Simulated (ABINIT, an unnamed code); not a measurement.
## InP: vibrational entropy S against temperature, fitted and tested on a withheld row

The database entry behind the starting cell differs from later determinations by our own check (0.1 to 0.3 % short, probably kX units), so it need not match the best structure at ambient conditions.

System: InP, 1 In and 1 P in the cell, space group F-43m. Cell as run: a = 4.050, b = 4.050, c = 4.050 Å, angles 60.0, 60.0, 60.0°, 2 atoms. From the study “InP (F-43m): from the cell to the phonon bands”.

Method: DFT LDA, scalar-relativistic, plane waves, HGH norm-conserving pseudopotentials (ABINIT 10.8.3). Settings shared by all rows: cutoff 24 Ha, 12×12×12 k-mesh, nonlocal form spherical harmonics, fixed occupations, 4×4×4 q-mesh, DOS mesh 14×14×14. These are harmonic frequencies at zero temperature: anharmonic shifts and linewidths and thermal expansion are left out. The HGH files keep few electrons and have no core correction, which is cheap but rough for In.

Harmonic thermodynamic functions per atom, summed over the density of states scaled to three modes an atom; melting is ignored.

The table, with one value held back:

| temperature (K) | vibrational entropy S (J/mol-atom/K) |
| --- | --- |
| 0 | 0.00 |
| 50 | 3.93 |
| 100 | 10.70 |
| 200 | 22.26 |
| 300 | ? |
| 400 | 37.51 |
| 500 | 42.81 |
| 600 | 47.21 |
| 700 | 50.96 |
| 800 | 54.24 |
| 900 | 57.13 |
| 1000 | 59.73 |

Choose a law, fit it, and give the withheld vibrational entropy S (temperature = 300 K).

**Law.** At high temperature the harmonic entropy is S = 3R [ln(T/θ₀) + 1] + b/T², with kθ₀ the geometric mean of ħω, so S − 3R ln T is a straight line in 1/T² (3R = 24.943 J/(mol K), T in K). Only rows from 300 K up are used. In symbols, S − 3R ln T = c0 + c1 (10⁴/T²), with vibrational entropy S in J/mol-atom/K.

**Fit.** Least squares on 7 rows: the means are 0.026951 for 10⁴/T² and -112.365 for S − 3R ln T; the sums about the means are Sxx = 0.00210642 and Sxy = 0.0254928. So c1 = Sxy/Sxx = 12.1024 and c0 = -112.365 − c1 × 0.026951 = -112.691.

| temperature (K) | 10⁴/T² | S − 3R ln T | computed | fit | computed − fit |
| --- | --- | --- | --- | --- | --- |
| 400 | 0.0625 | -111.9375 | 37.51 | 37.513 | -0.003 |
| 500 | 0.04 | -112.2035 | 42.81 | 42.807 | 0.003 |
| 600 | 0.027778 | -112.3512 | 47.21 | 47.206 | 0.004 |
| 700 | 0.020408 | -112.4462 | 50.96 | 50.962 | -0.002 |
| 800 | 0.015625 | -112.4969 | 54.24 | 54.235 | 0.005 |
| 900 | 0.012346 | -112.5449 | 57.13 | 57.133 | -0.003 |
| 1000 | 0.01 | -112.5729 | 59.73 | 59.733 | -0.003 |

The intercept is 3R (1 − ln θ₀), so θ₀ = exp(1 − c0/3R) = 249 K, or 173 cm⁻¹.

**Prediction.** At temperature = 300 K, 10⁴/T² = 0.11111, the fit gives S − 3R ln T = -111.3463, so the law predicts 30.925 J/mol-atom/K. The computed value is 30.90 J/mol-atom/K, 0.025 below the prediction (0.1 % of it). The row lies beyond the fitted rows, so this is an extrapolation.

So the prediction fails: the law follows the fitted rows but not this one.

Wall times in the study that this comes from, which may hold more runs than are used here (ABINIT, LDA, InP, 2 atoms, k-mesh 12×12×12, cutoff 24 Ha), on shared hosts:

| run | q-mesh | hardware | wall time |
| --- | --- | --- | --- |
| single point | – | 4 MPI ranks of Arm Neoverse V1 | 5.4 s |
| phonons by linear response | 4×4×4 | 4 MPI ranks of Arm Neoverse V1 | 52 min |
| phonon density of states | 4×4×4 | 1 thread of Arm Neoverse V1 | 2.4 s |

Each time is that of one step. Some steps read the files of earlier runs, which need not all be listed here.

[Hosts, paths, dates, database ids (printed as entryN), source tags and the programs' standing remarks are cut or masked in the printed files.]
